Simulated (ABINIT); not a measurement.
**Beyond one shot: SiC (P6_3mc)**

Wanted: G0W0 and self-consistent gaps of SiC (P6_3mc), with the cost of the cycles.

Method: PBE and many-body steps on it, plane waves, in ABINIT 10.8.3.

**Experimental background.**

- Gap 3 eV: optical absorption onset, approximate; UV-Vis-NIR transmission; bulk crystal (400 micron semi-insulating 6H-SiC wafer) (“Effects of energetic ion irradiation on WSe2/SiC heterostructures”, 2017, pmc:5482891).

- Gap 3.03 eV: indirect gap, experimental literature value; quoted from earlier experiment; bulk crystal (quoted in “Charge spill-out and work function of few-layer graphene on SiC(0001)”, 2018, arxiv:1806.04908).

- Gap 3.02 eV: band gap at cryogenic temperature; bulk crystal (literature value) (quoted in “Silicon carbide diodes for neutron detection”, 2020, arxiv:2009.14696).

## (1) Set-up

The structure is hexagonal, space group P6_3mc (No. 186). Conventional cell: a = 3.077 Å, b = 3.077 Å, c = 15.098 Å, α = 90.00°, β = 90.00°, γ = 120.00°. Nearest to Si lie 4 C at 1.88 to 1.89 Å. Si has 4 C at 1.88 to 1.89 Å nearest. Nearest to Si lie 4 C at 1.89 Å. Nearest to C lie 4 Si at 1.88 to 1.89 Å. C has 4 Si at 1.89 Å nearest. Farther neighbours are not listed.

The cell and positions are those that the Materials Project relaxed with its own functionals (PBE, PBE+U or r2SCAN), kept fixed.

## (2) Empty states on the mesh, 3×3×1 mesh, 233 bands

This step: ABINIT 10.8.3; DFT, PBE, plane waves, norm-conserving pseudopotentials.

The sums over transitions need many empty states on a uniform mesh; this step solves for them.

run.abi reads:

```
acell 3*1.0 Angstrom
rprim 
  3.076621010229 -0.000000000007 0.000000000000
  -1.538310505109 2.664431952678 0.000000000000
  0.000000000000 0.000000000000 15.098084320000
ntypat 2
znucl 14 6
natom 12
typat 1 1 1 1 1 1 2 2 2 2 2 2
xred 
  0.333333333333 0.666666666667 0.832986150000
  0.666666666667 0.333333333333 0.332986150000
  0.666666666667 0.333333333333 0.666500600000
  0.333333333333 0.666666666667 0.166500600000
  0.000000000000 0.000000000000 0.499729420000
  0.000000000000 0.000000000000 0.999729420000
  0.000000000000 0.000000000000 0.874366410000
  0.000000000000 0.000000000000 0.374366410000
  0.333333333333 0.666666666667 0.707996780000
  0.666666666667 0.333333333333 0.207996780000
  0.666666666667 0.333333333333 0.541521640000
  0.333333333333 0.666666666667 0.041521640000
pp_dirpath "pseudos"
pseudos "Si.upf, C.upf"
ecut 37
ngkpt 3 3 1
nshiftk 1
shiftk 0 0 0
kptopt 1
chksymbreak 0
iscf -2
irdden 1
istwfk *1
nband 233
nbdbuf 20
tolwfr 1e-09
nstep 60
prtvol 0
indata_prefix "in"
outdata_prefix "out"
tmpdata_prefix "tmp"
```

Launch:

```bash
$ OMP_NUM_THREADS=2 mpirun -n 3 abinit run.abi > log
```

Numbers of over 12 decimals in the logs are rounded to 6 here.

The log of the run:

```text
.Version 10.8.3 of ABINIT. v10.8.2 released Aug 2026.

 Symmetries : space group P6_3 m c (#186); Bravais hP (primitive hexag.)
[... echo of the input left out ...]
== DATASET  1 ==================================================================
-   mpi_nproc: 3, omp_nthreads: 2 (-1 if OMP is not activated)

--- !DatasetInfo
iteration_state: {dtset: 1, }
dimensions: {natom: 12, nkpt: 3, mband: 233, nsppol: 1, nspinor: 1, nspden: 1, mpw: 9054, }
cutoff_energies: {ecut:  37.0, pawecutdg:  -1.0, }
[...]
2.67322    2.67467    2.67467    2.69390    2.69390    2.71226    2.72728    2.72729
   2.75121    2.75124    2.76129    2.76132    2.76327    2.78442    2.78586    2.79328
   2.80313
 prteigrs : prtvol=0 or 1, do not print more k-points.

== END DATASET(S) ==============================================================
================================================================================

 -outvars: echo values of variables after computation  --------
            nband         233
             nkpt           3
          spgroup         186
 [... the other variables as echoed above ...]

 Calculation completed.
```

Elapsed: 61 s, on 3 MPI ranks of Arm Neoverse V2, shared host; peak memory 0.39 GiB; 4.6 min of CPU time.

This step gave:

```yaml
gap: 2.828 eV
k_of_the_valence_top: 0, 0, 0
k_of_the_conduction_bottom: 0.3333, 0, 0
least_direct_gap: 3.654 eV
k_points_computed: 3
lowest_point_of_the_top_converged_band_above_the_valence_top: 64.7607 eV
```

On this mesh the gap is 2.828 eV.

The density comes from a self-consistent run that is not shown.

## (3) Screening, 3×3×1 mesh, 213 bands, screening to 130.6 eV

The RPA dielectric matrix is built and inverted for each q.

This step: RPA screening on PBE, plane waves, norm-conserving pseudopotentials.

Changes to run.abi since step 2:

```diff
@@ -30,10 +30,11 @@
 chksymbreak 0
-iscf -2
-irdden 1
 istwfk *1
-nband 233
-nbdbuf 20
-tolwfr 1e-09
-nstep 60
-prtvol 0
+occopt 1
+irdwfk 1
+optdriver 3
+nband 213
+ecuteps 4.8
+inclvkb 2
+awtr 1
+symchi 1
 indata_prefix "in"
```

Launch:

```bash
$ OMP_NUM_THREADS=1 mpirun -n 8 abinit run.abi > log
```

The log of the run:

```text
.Version 10.8.3 of ABINIT. v10.8.2 released Aug 2026.

 Symmetries : space group P6_3 m c (#186); Bravais hP (primitive hexag.)
[... echo of the input left out ...]
== DATASET  1 ==================================================================
-   mpi_nproc: 8, omp_nthreads: 1 (-1 if OMP is not activated)

--- !DatasetInfo
iteration_state: {dtset: 1, }
dimensions: {natom: 12, nkpt: 3, mband: 213, nsppol: 1, nspinor: 1, nspden: 1, mpw: 9054, }
cutoff_energies: {ecut:  37.0, pawecutdg:  -1.0, }
electrons: {nelect:   4.80000000E+01, charge:   0.00000000E+00, occopt:   1.00000000E+00, tsmear:   1.00000000E-02, }

 SCREENING: Calculation of the susceptibility and dielectric matrices

 Based on a program developped by R.W. Godby, V. Olevano, G. Onida, and L. Reining.
 Incorporated in ABINIT by V. Olevano, G.-M. Rignanese, and M. Torrent.
.Using double precision arithmetic ; gwpc =  8

[... cell and pseudopotentials left out ...]
--------------------------------------------------------------------------------

 ==== K-mesh for the wavefunctions ====
 Number of points in the irreducible wedge :     3
[... list of points left out ...]
 Together with 12 symmetry operations and time-reversal symmetry
 yields     9 points in the full Brillouin Zone.

 ==== Q-mesh for the screening function ====
 Number of points in the irreducible wedge :     3
[... list of points left out ...]
 Together with 12 symmetry operations and time-reversal symmetry
 yields     9 points in the full Brillouin Zone.

 setmesh: FFT mesh size selected  =    20x   20x  108
          total number of points  =        43200

 vcoul_init : cutoff-mode = AUXILIARY_FUNCTION
 q-points for optical limit:   1
     1)      0.000010    0.000020    0.000030

- screening: taking advantage of time-reversal symmetry
- Maximum band index for partially occupied states nbvw = 24
- Remaining bands to be divided among processors   nbcw = 189
- Number of bands treated by each node ~23

 Number of electrons calculated from density =   48.0000; Expected =   48.0000
 average of density, n =  0.057470
 r_s =    1.6075
 omega_plasma =   23.1248 [eV]

 calculating chi0 at frequencies [eV] :
  1    0.000000E+00    0.000000E+00
  2    0.000000E+00    2.312478E+01

--------------------------------------------------------------------------------
  q-point number  1        q = ( 0.000000, 0.000000, 0.000000) [r.l.u.]
--------------------------------------------------------------------------------
[... chi0 elements left out ...]
 For q-point:  0.000010 0.000020 0.000030
  dielectric constant =   9.7784
  dielectric constant without local fields =  10.6824

  Average fulfillment of the sum rule on Im[epsilon] for q-point    1 :     85.83  [%]
[... wings left out ...]
  q-point number  2        q = ( 0.333333, 0.000000, 0.000000) [r.l.u.]
--------------------------------------------------------------------------------
[... chi0 elements left out ...]
  Average fulfillment of the sum rule on Im[epsilon] for q-point    2 :     80.98  [%]

 [... 1 further q-points ...]
```

Wall time 29 s (8 MPI ranks); peak memory 2.4 GiB; 3.8 min of CPU time.

Numbers from this step:

```
ε∞ with local fields, on this mesh, along the program's q direction : 9.778
the same without local fields                                       : 10.68
plasma frequency                                                    : 23.12 eV
plane waves in the screening matrix                                 : 407
```

Local fields lower ε∞ by 8 %. On a Γ-centred mesh this coarse the value itself is usually too large, while a short band sum pulls it down.

## (4) G0W0

The self-energy is evaluated for the states that the input lists, and the levels follow from it, in one-shot runs by the linearised quasiparticle equation.

This step: G0W0 on PBE, plane waves, norm-conserving pseudopotentials.

Changes to run.abi since step 3:

```diff
@@ -33,8 +33,17 @@
 irdwfk 1
-optdriver 3
+optdriver 4
 nband 213
+gwcalctyp 0
+ecutsigx 37
+symsigma 1
+nkptgw 2
+kptgw 
+  0.0000000000 0.0000000000 0.0000000000
+  0.3333333333 0.0000000000 0.0000000000
+bdgw 
+  23 26
+  23 26
 ecuteps 4.8
-inclvkb 2
-awtr 1
-symchi 1
+irdscr 1
+ppmodel 1
 indata_prefix "in"
```

The log of the run:

```text
.Version 10.8.3 of ABINIT. v10.8.2 released Aug 2026.

 Symmetries : space group P6_3 m c (#186); Bravais hP (primitive hexag.)
[... echo of the input left out ...]
== DATASET  1 ==================================================================
-   mpi_nproc: 8, omp_nthreads: 1 (-1 if OMP is not activated)

--- !DatasetInfo
iteration_state: {dtset: 1, }
dimensions: {natom: 12, nkpt: 3, mband: 213, nsppol: 1, nspinor: 1, nspden: 1, mpw: 9054, }
cutoff_energies: {ecut:  37.0, pawecutdg:  -1.0, }
electrons: {nelect:   4.80000000E+01, charge:   0.00000000E+00, occopt:   1.00000000E+00, tsmear:   1.00000000E-02, }

 SIGMA: Calculation of the GW corrections

 Based on a program developped by R.W. Godby, V. Olevano, G. Onida, and L. Reining.
 Incorporated in ABINIT by V. Olevano, G.-M. Rignanese, and M. Torrent.
.Using double precision arithmetic ; gwpc =  8

[... cell and pseudopotentials left out ...]
--------------------------------------------------------------------------------

 ==== K-mesh for the wavefunctions ====
 Number of points in the irreducible wedge :     3
[... list of points left out ...]
 Together with 12 symmetry operations and time-reversal symmetry
 yields     9 points in the full Brillouin Zone.

 ==== Q-mesh for screening function ====
 Number of points in the irreducible wedge :     3
[... list of points left out ...]
 Together with 12 symmetry operations and time-reversal symmetry
 yields     9 points in the full Brillouin Zone.

 vcoul_init : cutoff-mode = AUXILIARY_FUNCTION
 q-points for optical limit:   1
     1)      0.000010    0.000020    0.000030
 setmesh: FFT mesh size selected  =    27x   27x  160
          total number of points  =       116640

 Number of electrons calculated from density =   48.0000; Expected =   48.0000
 average of density, n =  0.057470
 r_s =    1.6075
 omega_plasma =   23.1248 [eV]

 === KS Band Gaps ===
  >>>> For spin  1
   Minimum direct gap =   3.6536 [eV], located at k-point      :   0.3333  0.0000  0.0000
   Fundamental gap    =   2.8282 [eV], Top of valence bands at :   0.0000  0.0000  0.0000
                                       Bottom of conduction at :   0.3333  0.0000  0.0000
 SIGMA fundamental parameters:
 PLASMON POLE MODEL  1
 number of plane-waves for SigmaX                 8941
 number of plane-waves for SigmaC and W            407
 number of plane-waves for wavefunctions          8941
 number of bands                                   213
 number of independent spin polarizations            1
 number of spinorial components                      1
 number of k-points in IBZ                           3
 number of q-points in IBZ                           3
 number of symmetry operations                      12
 number of k-points in BZ                            9
 number of q-points in BZ                            9
 number of frequencies for dSigma/dE                 9
 frequency step for dSigma/dE [eV]                0.25
 number of omega for Sigma on real axis              0
 max omega for Sigma on real axis  [eV]           0.00
 zcut for avoiding poles [eV]                     0.10

 EPSILON^-1 parameters (SCR file):
 dimension of the eps^-1 matrix on file            407
 dimension of the eps^-1 matrix used               407
 number of plane-waves for wavefunctions          8941
 number of bands                                   213
 number of q-points in IBZ                           3
 number of frequencies                               2
 number of real frequencies                          1
 number of imag frequencies                          1

 matrix elements of self-energy operator (all in [eV])

 Perturbative Calculation

--- !SelfEnergy_ee
iteration_state: {dtset: 1, }
kpoint     : [   0.000,    0.000,    0.000, ]
spin       : 1
KS_gap     :    5.203
QP_gap     :    6.064
Delta_QP_KS:    0.861
data: !SigmaeeData |
     Band     E0 <VxcDFT>   SigX SigC(E0)      Z dSigC/dE  Sig(E)    E-E0       E
       23   6.915 -15.016 -18.354   2.897   0.791  -0.265 -15.365  -0.348   6.566
       24   6.915 -15.016 -18.354   2.897   0.791  -0.265 -15.365  -0.348   6.566
       25  12.118 -12.104  -6.525  -4.939   0.802  -0.248 -11.591   0.513  12.631
       26  12.288 -12.048  -6.439  -4.980   0.801  -0.248 -11.544   0.504  12.791

--- !SelfEnergy_ee
iteration_state: {dtset: 1, }
kpoint     : [   0.333,    0.000,    0.000, ]
spin       : 1
KS_gap     :    3.654
QP_gap     :    4.407
Delta_QP_KS:    0.753
data: !SigmaeeData |
     Band     E0 <VxcDFT>   SigX SigC(E0)      Z dSigC/dE  Sig(E)    E-E0       E
       23   5.831 -14.388 -17.676   2.735   0.792  -0.263 -14.825  -0.437   5.393
       24   6.089 -14.661 -18.246   2.998   0.789  -0.267 -15.124  -0.463   5.626
       25   9.743 -10.729  -5.997  -4.375   0.814  -0.228 -10.439   0.290  10.033
       26   9.831 -10.679  -5.901  -4.404   0.814  -0.228 -10.375   0.304  10.135

== END DATASET(S) ==============================================================
================================================================================

 -outvars: echo values of variables after computation  --------
           etotal      0.0000000000E+00
            nband         213
             nkpt           3
          spgroup         186
 [... the other variables as echoed above ...]

 Calculation completed.
```

Run time: 11 s. Hardware: 8 MPI ranks; peak memory 1.5 GiB; 84 s of CPU time.

Numbers from this step:

| Property | Result |
| --- | --- |
| G0W0 gap on the points computed | 3.467 eV |
| starting gap on the mesh | 2.828 eV |
| k of the valence top | 0, 0, 0 |
| k of the conduction bottom | 0.3333, 0, 0 |
| Z at the valence top | 0.791 |
| Z at the conduction bottom | 0.814 |
| least direct G0W0 gap on the computed points | 4.407 eV |

The gap on the mesh goes from 2.83 eV to 3.47 eV, a correction of +0.64 eV.

## (5) evGW0, cycle 1

This step: evGW0 on PBE, plane waves, norm-conserving pseudopotentials.

Changes to run.abi since step 4:

```diff
@@ -35,6 +35,6 @@
 nband 213
-gwcalctyp 0
+gwcalctyp 10
 ecutsigx 37
 symsigma 1
-nkptgw 2
+nkptgw 3
 kptgw 
@@ -42,5 +42,7 @@
   0.3333333333 0.0000000000 0.0000000000
+  0.3333333333 0.3333333333 0.0000000000
 bdgw 
-  23 26
-  23 26
+  1 37
+  1 37
+  1 37
 ecuteps 4.8
```

The log of the run:

```text
.Version 10.8.3 of ABINIT. v10.8.2 released Aug 2026.

 Symmetries : space group P6_3 m c (#186); Bravais hP (primitive hexag.)
[... echo of the input left out ...]
== DATASET  1 ==================================================================
-   mpi_nproc: 8, omp_nthreads: 1 (-1 if OMP is not activated)

--- !DatasetInfo
iteration_state: {dtset: 1, }
dimensions: {natom: 12, nkpt: 3, mband: 213, nsppol: 1, nspinor: 1, nspden: 1, mpw: 9054, }
cutoff_energies: {ecut:  37.0, pawecutdg:  -1.0, }
electrons: {nelect:   4.80000000E+01, charge:   0.00000000E+00, occopt:   1.00000000E+00, tsmear:   1.00000000E-02, }

 SIGMA: Calculation of the GW corrections

 Based on a program developped by R.W. Godby, V. Olevano, G. Onida, and L. Reining.
 Incorporated in ABINIT by V. Olevano, G.-M. Rignanese, and M. Torrent.
.Using double precision arithmetic ; gwpc =  8

[... cell and pseudopotentials left out ...]
--------------------------------------------------------------------------------

 ==== K-mesh for the wavefunctions ====
 Number of points in the irreducible wedge :     3
[... list of points left out ...]
 Together with 12 symmetry operations and time-reversal symmetry
 yields     9 points in the full Brillouin Zone.

 ==== Q-mesh for screening function ====
 Number of points in the irreducible wedge :     3
[... list of points left out ...]
 Together with 12 symmetry operations and time-reversal symmetry
 yields     9 points in the full Brillouin Zone.

 vcoul_init : cutoff-mode = AUXILIARY_FUNCTION
 q-points for optical limit:   1
     1)      0.000010    0.000020    0.000030
 setmesh: FFT mesh size selected  =    27x   27x  160
          total number of points  =       116640

 Number of electrons calculated from density =   48.0000; Expected =   48.0000
[...]
--- !SelfEnergy_ee
iteration_state: {dtset: 1, }
kpoint     : [   0.333,    0.000,    0.000, ]
spin       : 1
KS_gap     :    3.654
QP_gap     :    4.407
Delta_QP_KS:    0.753
data: !SigmaeeData |
     Band     E_DFT   <VxcDFT>   E(N-1)  <Hhartree>   SigX  SigC[E(N-1)]    Z     dSigC/dE  Sig[E(N)]  DeltaE  E(N)_pert E(N)_diago
[...]
--- !SelfEnergy_ee
iteration_state: {dtset: 1, }
kpoint     : [   0.333,    0.333,    0.000, ]
spin       : 1
KS_gap     :    5.568
QP_gap     :    6.451
Delta_QP_KS:    0.884
data: !SigmaeeData |
     Band     E_DFT   <VxcDFT>   E(N-1)  <Hhartree>   SigX  SigC[E(N-1)]    Z     dSigC/dE  Sig[E(N)]  DeltaE  E(N)_pert E(N)_diago
[...]
36    16.183   -12.885    16.183    29.068    -6.542    -5.294     0.794    -0.260   -12.052     0.833    17.016    17.232
       37    17.198   -13.223    17.198    30.421    -6.349    -5.692     0.783    -0.277   -12.297     0.925    18.123    18.380

 New Fermi energy :        3.055242E-01 Ha ,    8.313737E+00 eV
 New Exchange energy :    -1.677016E+01 Ha ,   -4.563394E+02 eV

 === QP Band Gaps ===
  >>>> For spin  1
   Minimum direct gap =   4.5967 [eV], located at k-point      :   0.3333  0.0000  0.0000
   Fundamental gap    =   3.5718 [eV], Top of valence bands at :   0.0000  0.0000  0.0000
                                       Bottom of conduction at :   0.3333  0.0000  0.0000

 writing QP data on file : out_QPS

 Convergence of QP corrections
 >>>>> For spin  1 <<<<<
.  kptgw no:  1; Maximum DeltaE = (  -0.953  -0.001) for band index:  7
.  kptgw no:  2; Maximum DeltaE = (  -0.908   0.003) for band index:  7
.  kptgw no:  3; Maximum DeltaE = (  -0.926  -0.001) for band index:  9

== END DATASET(S) ==============================================================
================================================================================

 -outvars: echo values of variables after computation  --------
           etotal      0.0000000000E+00
            nband         213
             nkpt           3
          spgroup         186
 [... the other variables as echoed above ...]

 Calculation completed.
```

It took 89 s on 8 MPI ranks; peak memory 3.4 GiB; 12 min of CPU time.

Numbers from this step:

```
quasiparticle gap on the points computed              : 3.572 eV
gap of the density functional on the mesh             : 2.828 eV
k of the valence top                                  : 0, 0, 0
k of the conduction bottom                            : 0.3333, 0, 0
Z at the valence top                                  : 0.791
Z at the conduction bottom                            : 0.814
least direct quasiparticle gap on the computed points : 4.597 eV
```

Against G0W0 in ABINIT (3×3×1 mesh, 213 bands, screening to 130.6 eV, Godby-Needs plasmon pole), the gap moves by +0.105 eV. This first cycle still uses the starting levels; it takes the full correction, at all points of the mesh, and its linearised value is 3.433 eV, which differs from the one-shot value, so the two runs differ in points or set-up as well.

## (6) evGW0, cycle 2

The corrected levels of the last cycle go back in.

Changes to run.abi since step 5:

```diff
@@ -50,2 +50,3 @@
 ppmodel 1
+irdqps 1
 indata_prefix "in"
```

The log of the run:

```text
.Version 10.8.3 of ABINIT. v10.8.2 released Aug 2026.

 Symmetries : space group P6_3 m c (#186); Bravais hP (primitive hexag.)
[... echo of the input left out ...]
== DATASET  1 ==================================================================
-   mpi_nproc: 8, omp_nthreads: 1 (-1 if OMP is not activated)

--- !DatasetInfo
iteration_state: {dtset: 1, }
dimensions: {natom: 12, nkpt: 3, mband: 213, nsppol: 1, nspinor: 1, nspden: 1, mpw: 9054, }
cutoff_energies: {ecut:  37.0, pawecutdg:  -1.0, }
[...]
Convergence of QP corrections
 >>>>> For spin  1 <<<<<
.  kptgw no:  1; Maximum DeltaE = (   0.103  -0.003) for band index:  7
.  kptgw no:  2; Maximum DeltaE = (  -0.110  -0.003) for band index: 36
.  kptgw no:  3; Maximum DeltaE = (  -0.164  -0.005) for band index: 37

== END DATASET(S) ==============================================================
================================================================================

 -outvars: echo values of variables after computation  --------
           etotal      0.0000000000E+00
            nband         213
             nkpt           3
          spgroup         186
 [... the other variables as echoed above ...]

 Calculation completed.
```

Elapsed: 89 s, on 8 MPI ranks; peak memory 3.4 GiB; 12 min of CPU time.

Numbers from this step:

```
quasiparticle gap on the points computed              : 3.544 eV
gap of the density functional on the mesh             : 2.828 eV
k of the valence top                                  : 0, 0, 0
k of the conduction bottom                            : 0.3333, 0, 0
least direct quasiparticle gap on the computed points : 4.539 eV
```

Against the cycle before, the gap moves by −0.028 eV.

(Part 1 of 3 ends here.)

[Paths, hosts, dates, memory and timing lines, banners, echoed tables and standing remarks are left out of the program output.]

[Logs are printed without paths, hosts, clocks, repeated set-up lines and the standing remarks that a program may print on its own settings, such as how far it seeks lower states.]

[Runs of the session that timed out or met a known fault of the program may be left out.]

[Hosts, paths, dates, database ids (printed as entryN), source tags and the programs' standing remarks are cut or masked in the printed files.]

[G0W0 gaps are taken among the corrected bands and points alone; a level outside them can change the order at an edge.]

[Where the unnamed code stands beside ABINIT at settings called matched, ABINIT's density can come from a denser mesh and the files from another edition; pairs whose starting gaps differed by over 0.03 eV were left out, so agreement reads better than it is.]
